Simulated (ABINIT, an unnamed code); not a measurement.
# BAs (F-43m): elastic constants by linear response, part 3 of 4

Wanted: the second derivatives of the energy of BAs (F-43m) by strain, field and displacement.

ABINIT 10.8.3; DFT LDA, scalar-relativistic, plane waves, PseudoDojo norm-conserving pseudopotentials.

So far. Step 6 (Zone-centre response): The acoustic modes at Γ come out as far as 1.3 cm⁻¹ from zero, where they should vanish, a small numerical error; the Born charges miss their sum rule by 2.7e-5 e, which is good. Step 7 (Zone-centre analysis): The rule moves no optical mode by more than 0.1 cm⁻¹. The relaxed cell has a = 4.732 Å (conventional setting).

## 8. Sum rules set otherwise (asr 0)

Without the rule the raw error of the acoustic modes shows.

anaddb.abi

```
ddb_filepath "gamma_DDB"
output_file "anaddb.abo"
outdata_prefix "anaddb"
asr 0
chneut 0
enunit 2
eivec 1
nph1l 1
qph1l 0.0 0.0 0.0 1.0
dieflag 3
nph2l 3
qph2l 
    1.0 0.0 0.0 0.0
    0.0 0.0 1.0 0.0
    1.0 1.0 1.0 0.0
elaflag 3
instrflag 1
piezoflag 3
```

mrgddb.in

```
gamma_DDB
merged
2
dfpt_gammao_DS2_DDB
gso_DDB
```

Started as:

```
$ mrgddb < mrgddb.in > mrgddb.log
$ OMP_NUM_THREADS=1 anaddb anaddb.abi > anaddb.log
```

anaddb.abo, the main output file:

```text
[banners, grids, parts of the stress and lines that vanish by symmetry left out]
-outvars_anaddb: echo values of input variables ----------------------

 Flags :
[...]
Dielectric Tensor and Effective Charges
[...]
Effective charge tensors after
[...]
Phonon wavevector (reduced coordinates) :  0.00000  0.00000  0.00000
 Phonon energies in Hartree :
[...]
Phonon energies in meV     :
-  1.596460E-01  1.596460E-01  1.596460E-01  8.683843E+01  8.683843E+01
-  8.683843E+01
 Phonon frequencies in cm-1    :
-  1.287632E+00  1.287632E+00  1.287632E+00  7.003992E+02  7.003992E+02
-  7.003992E+02
 Phonon frequencies in Thz     :
-  3.860223E-02  3.860223E-02  3.860223E-02  2.099744E+01  2.099744E+01
-  2.099744E+01
 Phonon energies in Kelvin  :
-  1.852615E+00  1.852615E+00  1.852615E+00  1.007718E+03  1.007718E+03
-  1.007718E+03
[...]
-  1  2.40956642E-07 -6.02634636E-07 -2.52957953E-03
-     0.00000000E+00  0.00000000E+00  0.00000000E+00
-  2  2.40955768E-07 -6.02632451E-07 -2.52957036E-03
-     0.00000000E+00  0.00000000E+00  0.00000000E+00
[...]
-  1  2.54247099E-07  2.52957953E-03 -6.02610418E-07
-     0.00000000E+00  0.00000000E+00  0.00000000E+00
-  2  2.54246177E-07  2.52957036E-03 -6.02608233E-07
-     0.00000000E+00  0.00000000E+00  0.00000000E+00
[...]
-  1  2.52957959E-03 -2.54189688E-07  2.41017204E-07
-     0.00000000E+00  0.00000000E+00  0.00000000E+00
-  2  2.52957042E-03 -2.54188767E-07  2.41016330E-07
-     0.00000000E+00  0.00000000E+00  0.00000000E+00
[...]
-  1  5.70473739E-07  1.80697848E-07 -6.65912758E-03
-     0.00000000E+00  0.00000000E+00  0.00000000E+00
-  2  0.00000000E+00  0.00000000E+00  9.60899113E-04
-     0.00000000E+00  0.00000000E+00  0.00000000E+00
[...]
-  1  1.05141335E-07  6.65912761E-03  1.80706856E-07
-     0.00000000E+00  0.00000000E+00  0.00000000E+00
-  2  0.00000000E+00 -9.60899116E-04  0.00000000E+00
-     0.00000000E+00  0.00000000E+00  0.00000000E+00
[...]
-  1  6.65912759E-03 -1.05156815E-07  5.70470886E-07
-     0.00000000E+00  0.00000000E+00  0.00000000E+00
-  2 -9.60899113E-04  0.00000000E+00  0.00000000E+00
-     0.00000000E+00  0.00000000E+00  0.00000000E+00
[...]
-     1          0.000000    -0.000000    -0.000018     0.000018
-     2          0.000000     0.000018    -0.000000     0.000018
-     3          0.000018    -0.000000     0.000000     0.000018
-     4         -0.000052    -0.000017     0.609473     0.609473
-     5         -0.000010    -0.609473    -0.000017     0.609473
-     6         -0.609473     0.000010    -0.000052     0.609473
[...]
-   1     Real    0.0000E+00  0.0000E+00  0.0000E+00  0.0000E+00  0.0000E+00  0.0000E+00  0.0000E+00
[...]
-   2     Real    0.0000E+00  0.0000E+00  0.0000E+00  0.0000E+00  0.0000E+00  0.0000E+00  0.0000E+00
[...]
-   3     Real    0.0000E+00  0.0000E+00  0.0000E+00  0.0000E+00  0.0000E+00  0.0000E+00  0.0000E+00
[...]
-   4     Real    1.2340E-13  1.2381E-14  1.6815E-05  3.9088E-14 -1.4405E-09 -4.5628E-10  1.6815E-05
[...]
-   5     Real    0.0000E+00  1.6815E-05  1.2383E-14  2.6549E-10  0.0000E+00  4.5630E-10  1.6815E-05
[...]
-   6     Real    1.6815E-05  0.0000E+00  1.2340E-13 -2.6553E-10  1.4405E-09 -2.2747E-14  1.6815E-05
[...]
Phonon at Gamma, with non-analyticity in the
[...]
Phonon energies in Hartree :
[...]
Phonon energies in meV     :
-  1.596460E-01  1.596460E-01  1.596461E-01  8.683843E+01  8.683843E+01
-  8.736171E+01
 Phonon frequencies in cm-1    :
-  1.287632E+00  1.287632E+00  1.287632E+00  7.003992E+02  7.003992E+02
-  7.046197E+02
 Phonon frequencies in Thz     :
-  3.860223E-02  3.860223E-02  3.860225E-02  2.099744E+01  2.099744E+01
-  2.112397E+01
 Phonon energies in Kelvin  :
-  1.852615E+00  1.852615E+00  1.852616E+00  1.007718E+03  1.007718E+03
-  1.013791E+03
[...]
-  1  0.00000000E+00 -6.03828578E-07 -2.52957954E-03
-     0.00000000E+00  0.00000000E+00  0.00000000E+00
-  2  0.00000000E+00 -6.03826389E-07 -2.52957037E-03
-     0.00000000E+00  0.00000000E+00  0.00000000E+00
[...]
Phonon at Gamma, with non-analyticity in the
[...]
Phonon energies in Hartree :
[...]
Phonon energies in meV     :
-  1.596460E-01  1.596460E-01  1.596460E-01  8.683843E+01  8.683843E+01
-  8.736171E+01
 Phonon frequencies in cm-1    :
-  1.287632E+00  1.287632E+00  1.287632E+00  7.003992E+02  7.003992E+02
-  7.046197E+02
 Phonon frequencies in Thz     :
-  3.860223E-02  3.860223E-02  3.860224E-02  2.099744E+01  2.099744E+01
-  2.112397E+01
 Phonon energies in Kelvin  :
-  1.852615E+00  1.852615E+00  1.852615E+00  1.007718E+03  1.007718E+03
-  1.013791E+03
[...]
Phonon at Gamma, with non-analyticity in the
[...]
Phonon energies in Hartree :
[...]
Phonon energies in meV     :
-  1.596460E-01  1.596460E-01  1.596461E-01  8.683843E+01  8.683843E+01
-  8.736171E+01
 Phonon frequencies in cm-1    :
-  1.287632E+00  1.287632E+00  1.287632E+00  7.003992E+02  7.003992E+02
-  7.046197E+02
 Phonon frequencies in Thz     :
-  3.860223E-02  3.860223E-02  3.860224E-02  2.099744E+01  2.099744E+01
-  2.112397E+01
 Phonon energies in Kelvin  :
-  1.852615E+00  1.852615E+00  1.852616E+00  1.007718E+03  1.007718E+03
-  1.013791E+03
[...]
-  1  1.87607878E-03 -1.43628039E-03 -9.03437970E-04
-     0.00000000E+00  0.00000000E+00  0.00000000E+00
-  2  1.87607206E-03 -1.43627510E-03 -9.03434609E-04
-     0.00000000E+00  0.00000000E+00  0.00000000E+00
[...]
-  1  1.67891580E-03  1.37632194E-03  1.29836776E-03
-     0.00000000E+00  0.00000000E+00  0.00000000E+00
-  2  1.67890890E-03  1.37631614E-03  1.29836224E-03
-     0.00000000E+00  0.00000000E+00  0.00000000E+00
[...]
-  1  1.20744793E-03  3.98741341E-03 -5.19486134E-03
-     0.00000000E+00  0.00000000E+00  0.00000000E+00
-  2 -1.74232379E-04 -5.75375972E-04  7.49608351E-04
-     0.00000000E+00  0.00000000E+00  0.00000000E+00
[...]
-  1  5.30138880E-03 -3.69637498E-03 -1.60501382E-03
-     0.00000000E+00  0.00000000E+00  0.00000000E+00
-  2 -7.64980056E-04  5.33379694E-04  2.31600362E-04
-     0.00000000E+00  0.00000000E+00  0.00000000E+00
[...]
Direction                     Dielectric constant
[...]
Increase cutoff energy or k-points sampling.
[...]
increase cutoff energy or k-points sampling.
[...]
Elastic Tensor (clamped ion) (unit:10^2GP):
[...]
Elastic Tensor (relaxed ion) (unit:10^2GP):
[...]
Calculation of the tensor related to piezoelectric effetc
[...]
Proper piezoelectric constants (clamped ion) (unit:c/m^2)
[...]
Increase cutoff energy or k-points sampling.
[...]
Proper piezoelectric constants (relaxed ion) (unit:c/m^2)
[...]
0.00000000     -0.14122770      0.00000000
      0.00000000     -0.00000000     -0.14122776
-
```

Zone-centre frequencies as printed; negative means imaginary. Modes:

| mode | frequency (cm⁻¹) |
| --- | --- |
| 1 | 1.29 |
| 2 | 1.29 |
| 3 | 1.29 |
| 4 | 700.4 |
| 5 | 700.4 |
| 6 | 700.4 |

## 9. A second program

The same cell, potentials and cutoff go through another code, on another k mesh. Its k mesh is centred on Γ.

This step: DFT LDA, scalar-relativistic, plane waves, PseudoDojo norm-conserving pseudopotentials (unnamed code).

input.yaml

```yaml
crystal:
  lattice:
    - [0.0, 2.3660490213, 2.3660490213]
    - [2.3660490213, 0.0, 2.3660490213]
    - [2.3660490213, 2.3660490213, 0.0]
  atoms:
    - { symbol: B, position: [0.0, 0.0, 0.0] }
    - { symbol: As, position: [0.25, 0.25, 0.25] }
kpoints:
  mp_grid: { grid: [12, 12, 12] }
hamiltonian:
  xc: lda
  pseudopotentials: { kind: nc, accuracy: standard }
scf:
  occupations: { method: fixed }
output:
  eigenvalues: true
basis:
  ecutwfc: 1142.878
phonons:
  method: dfpt
  dielectric: true
  rigid_motions: translations
```

Started as:

```
$ dft run input.yaml --threads 8 --pin off --max-ram 16384MiB --backend cpu --events-out ev --progress --plain --runs-dir out
```

The program printed:

```text
Engine: dft, x86_64-unknown-linux-gnu
Pseudopotentials: kind: nc
Pseudopotential: B, nc, valence charge 3, recommended cutoff 1034.032677 eV (normal), B.nc.paw (PseudoDojo's, or run here from an input of PseudoDojo's; its table is named by hamiltonian.pseudopotentials.accuracy)
Pseudopotential: As, nc, valence charge 15, recommended cutoff 1088.45545 eV (normal), As.nc.paw (PseudoDojo's, or run here from an input of PseudoDojo's; its table is named by hamiltonian.pseudopotentials.accuracy)
Functional definition: SPW92
  exchange = slater_x
  correlation = pw_c
Crystal: 2 atoms, lattice volume = 26.491 Å³
Basis set: ecut = 1142.878 eV, 2277 PW (Γ), exchange–correlation on 80×80×80 points (8 copies of the dense FFT grid, shifted against one another)
Bands: 13, of which v1, the nominal top of the filled ones, is band 9 counted from 1 (8 counted from 0)
Symmetry: 24 space group operations
k-points: 280 of 1728 (irreducible under 4 space group operations, time reversal used)
Non-local potential: B, projectors of the file, l = 0: 2, l = 1: 2
Non-local potential: As, projectors of the file, l = 0: 2, l = 1: 2, l = 2: 2
Initial density: superposition of atomic densities (chi_scale 0.1, normalization cell, long waves kept (reshape's long-wave potential 0.00 eV rms))
Initial wavefunctions: pseudopotential atomic-orbital guess
Functional: x = slater, c = lda
SCF iter   1: F=—  HF=-2965.080940 eV  |F-HF|=—  |Δ(HF+E_count)|=         —  Δρ=8.33e-2  dr2=2.39e0  ethr=3.10e-3  ⟨swp⟩=4.3  Hψ=18786  notcnv=0  defer=505
preconditioner: auto → none  [insulator: Δε(μ)=1.837 eV  Ē_g=12.651 eV  n_scr=8 (ndim 8)  ℏωp=20.4 eV  f_vac=0.000  ε∞_Penn≈3.6]
SCF iter   2: F=—  HF=-2964.332390 eV  |F-HF|=—  |Δ(HF+E_count)|=   7.49e-1  Δρ=2.65e-2  dr2=1.61e-1  ethr=3.10e-3  ⟨swp⟩=3.0  Hψ=8134  notcnv=0  defer=486
SCF iter   3: F=—  HF=-2964.288778 eV  |F-HF|=—  |Δ(HF+E_count)|=   4.36e-2  Δρ=1.11e-2  dr2=2.03e-2  ethr=8.96e-4  ⟨swp⟩=2.6  Hψ=5169  notcnv=0  defer=538
SCF iter   4: F=—  HF=-2964.284191 eV  |F-HF|=—  |Δ(HF+E_count)|=   4.59e-3  Δρ=3.18e-3  dr2=1.69e-3  ethr=1.13e-4  ⟨swp⟩=2.0  Hψ=4297  notcnv=0  defer=543
SCF iter   5: F=—  HF=-2964.283856 eV  |F-HF|=—  |Δ(HF+E_count)|=   3.35e-4  Δρ=3.66e-4  dr2=1.87e-5  ethr=9.39e-6  ⟨swp⟩=2.8  Hψ=5430  notcnv=0  defer=543
SCF iter   6: F=—  HF=-2964.283863 eV  |F-HF|=—  |Δ(HF+E_count)|=   6.33e-6  Δρ=5.61e-5  dr2=4.59e-7  ethr=1.04e-7  ⟨swp⟩=2.1  Hψ=5969  notcnv=0  defer=491
SCF iter   7: F=—  HF=-2964.283863 eV  |F-HF|=—  |Δ(HF+E_count)|=   5.78e-8  Δρ=1.05e-5  dr2=1.50e-8  ethr=2.55e-9  ⟨swp⟩=2.3  Hψ=5367  notcnv=0  defer=317
SCF iter   8: F=—  HF=-2964.283863 eV  |F-HF|=—  |Δ(HF+E_count)|=   5.57e-9  Δρ=1.41e-6  dr2=1.33e-10  ethr=8.32e-11  ⟨swp⟩=2.2  Hψ=5621  notcnv=0  defer=315
SCF iter   9: F=-2964.283863 eV  HF=-2964.283863 eV  |F-HF|=9.09e-13  |Δ(HF+E_count)|=  2.73e-11  Δρ=1.49e-7  dr2=2.19e-12  ethr=1.00e-12  ⟨swp⟩=9.1  Hψ=21424  notcnv=0
SCF 1 converged in 9 iterations: F = -2964.283863 eV  dr2 = 2.19e-12
NSCF: frozen V_eff on 1 k-points
DFPT response loops at Γ: preconditioner auto → none (the input reference at scf.mixing.eps_inf says where Resta's filter doesn't serve); β = 0.50; Broyden in place of MSR1
── the response to a field inside a basis, on 12×12×12 k-points: an SCF that follows is theirs, and a resumed run solves both again ──
Bands: 10, of which v1, the nominal top of the filled ones, is band 9 counted from 1 (8 counted from 0)
k-points: 182 of 1728 (irreducible under 6 space group operations, time reversal used)
Initial density: handed on by an earlier stage of this run
Initial wavefunctions: pseudopotential atomic-orbital guess (no wavefunctions were taken with the density)
Eigensolver: Dense (182 Hₖ)
SCF iter   1: F=—  HF=-2964.279923 eV  |F-HF|=—  |Δ(HF+E_count)|=         —  Δρ=8.99e-5  dr2=2.53e-7  ethr=1.00e-1
preconditioner: auto → none  [insulator: Δε(μ)=1.280 eV  Ē_g=9.806 eV  n_scr=8 (ndim 8)  ℏωp=20.4 eV  f_vac=0.000  ε∞_Penn≈5.3]
SCF iter   2: F=-2964.279923 eV  HF=-2964.279923 eV  |F-HF|=5.66e-8  |Δ(HF+E_count)|=   1.44e-7  Δρ=4.31e-5  dr2=5.11e-8  ethr=1.41e-9
SCF 1 converged in 2 iterations: F = -2964.279923 eV  dr2 = 5.11e-8
DFPT response loops at Γ: mixed as the last ones told, above
SCF converged after 9 iterations
Free energy (F): -2964.283863 eV
Harris-Foulkes:  -2964.283863 eV  (|F-HF|=9.09e-13)
Internal energy: -2964.283863 eV  (E = F + TS)
E sigma→0 (E₀):  -2964.283863 eV
Fermi energy:    11.521413 eV
--- Per-component energies (eV) ---
  E_band       = -205.960998
  E_kinetic    = 2127.931970
  E_local      = -2116.456321  (includes V_loc(G=0)·N_el)
  E_nonlocal   = -1384.108027
  E_hartree    = 821.051944
  E_xc         = -670.552888
  E_vxc        = -475.432536  (∫ρ·V_xc dr)
  E_ewald      = -1742.150540
  E_smearing   = -0.000000  (= −TS)
  E_closure    = -0.000000  (closes the sum)
  Σ components = -2964.283863   (vs F -2964.283863, Δ=0.00e0)
--- Band table (eV; the first three rows and the last of 280) ---
  k-point 0: bands = [... 5 lower, -4.1298, 11.5214, 11.5214, 11.5214, 14.8235, 14.8235, 14.8235, 16.5361]
  k-point 1: bands = [... 5 lower, -4.0132, 10.4762, 11.2963, 11.2963, 14.9991, 15.1191, 15.1191, 17.1243]
  k-point 2: bands = [... 5 lower, -3.6671, 8.5290, 10.8217, 10.8217, 14.9223, 15.7310, 15.7310, 18.3844]
  k-point 279: bands = [... 5 lower, 0.3032, 3.4677, 5.8549, 6.1556, 16.7469, 17.5457, 18.3095, 18.7635]
--- Phonons (Γ-DFPT): 2 representative perturbations + reference, on 280 of 1728 k-points (Σ response iterations 6) ---
  k mesh reduced under 4 symmetry operations, with k and −k counted as one. Each operation leaves every solved perturbation unchanged. A smaller set is not considered because the run solves the response to a homogeneous field
  ASR residual: 1.329e-4 → 0.000e0 eV/Å²; symmetrization residual: 1.850e-5 eV/Å²
  ASR residual per site (eV/Å²): 1.08e-5 1.33e-4
  Γ frequencies (cm⁻¹): 0.00 0.00 0.00 700.49 700.49 700.49
  ε∞ (high-frequency dielectric tensor):
        9.602467    -0.000000    -0.000000
       -0.000000     9.602467     0.000000
       -0.000000     0.000000     9.602467
  ε⁰ (static dielectric tensor: ions relaxed, cell fixed):
        9.718628    -0.000000    -0.000000
       -0.000000     9.718628     0.000000
       -0.000000     0.000000     9.718628
  ε⁰ − ε∞ (ionic part):
        0.116161     0.000000    -0.000000
        0.000000     0.116161     0.000000
       -0.000000     0.000000     0.116161
  softest optical mode at Γ: 700.49 cm⁻¹; the repairs (sum rule, projections) moved no ω² at Γ by more than (1.81 cm⁻¹)²
  Born effective charges Z* (e; rows j = field, columns β = displacement):
    site 0:
        -0.53841   -0.00000    0.00000
         0.00000   -0.53841   -0.00000
         0.00000    0.00000   -0.53841
    site 1:
         0.53841    0.00000   -0.00000
        -0.00000    0.53841    0.00000
        -0.00000   -0.00000    0.53841
  Z* charge neutrality: 1.298e-3 e pre-enforcement
  solved inside a basis spanned on kpoints, on 12×12×12 k-points, its susceptibility summed on 16×16×16: ε∞ is read to err by 2.8e-2, Z* by 1.6e-2 e (field_mesh: kpoints solves on kpoints); Z* is corrected for what the basis lacks
  optical modes at Γ without the LO–TO term, one row a degenerate level:
      ω (cm⁻¹)  modes    IR ((D/Å)²/amu)
        700.49      3             2.1238
  optical modes at Γ + LO–TO along q̂ = [1.0000, 0.0000, 0.0000]:
      ω (cm⁻¹)  modes    IR ((D/Å)²/amu)
        700.49      2             1.4159
        704.71      1             0.7079
  optical modes at Γ + LO–TO along q̂ = [0.0000, 1.0000, 0.0000]:
      ω (cm⁻¹)  modes    IR ((D/Å)²/amu)
        700.49      2             1.4159
        704.71      1             0.7079
  optical modes at Γ + LO–TO along q̂ = [0.0000, 0.0000, 1.0000]:
      ω (cm⁻¹)  modes    IR ((D/Å)²/amu)
        700.49      2             1.4159
        704.71      1             0.7079
```

It took 29 s on 8 threads; peak memory 1.6 GiB; 3.4 min of CPU time.

Read from the output:

| Item | Value |
| --- | --- |
| sum-rule residual before enforcement | 1.33e-4 eV/Å² |
| miss of the charge sum rule | 0.001298 e |
| estimated error of the dielectric tensor | 0.02825 |
| estimated error of the Born charges | 0.01638 e |
| highest optical zone-centre mode (no LO-TO term) | 700.5 cm⁻¹ |
| lowest optical zone-centre mode | 700.5 cm⁻¹ |
| mean high-frequency dielectric constant | 9.602 |
| largest Born charge in size (third of the trace) | 0.5384 e |
| mean static dielectric constant | 9.719 |
| highest mode moved by the LO-TO term | 704.7 cm⁻¹ |

Transverse modes. Lines of the infrared spectrum (strongest = 100):

```csv
position (cm⁻¹),label,"IR intensity ((D/Å)²/amu), degenerate modes summed, relative"
700,T2,100
```

## 10. Side by side: ABINIT PseudoDojo and the unnamed code, PseudoDojo

Numbers from this step:

```yaml
root_mean_square_difference: 0.09 cm⁻¹
largest_difference: 0.09 cm⁻¹
```

Frequencies side by side, by row:

```csv
q (reciprocal lattice),mode,ABINIT PseudoDojo (cm⁻¹),"unnamed code, PseudoDojo (cm⁻¹)"
0 0 0,1,0,0
0 0 0,2,0,0
0 0 0,3,0,0
0 0 0,4,700.4,700.5
0 0 0,5,700.4,700.5
0 0 0,6,700.4,700.5
```

The two runs side by side. Further quantities:

```csv
quantity,ABINIT PseudoDojo,"unnamed code, PseudoDojo"
mean ε∞,9.601,9.602
"largest Born charge in size (e; the first before, the second after the charge sum rule)",0.538,0.538
summed IR intensity ((D/Å)²/amu),2.122,2.124
```

At the zone centre the largest difference (acoustic modes at Γ apart) is 0.01 % of the highest mode.

(Part 3 of 4 ends here.)

[Host names and launcher messages were left out of these logs when they were recorded.]

[Logs are printed without paths, hosts, clocks, repeated set-up lines and the standing remarks that a program may print on its own settings, such as how far it seeks lower states.]

[Hosts, paths, dates, database ids (printed as entryN), source tags and the programs' standing remarks are cut or masked in the printed files.]
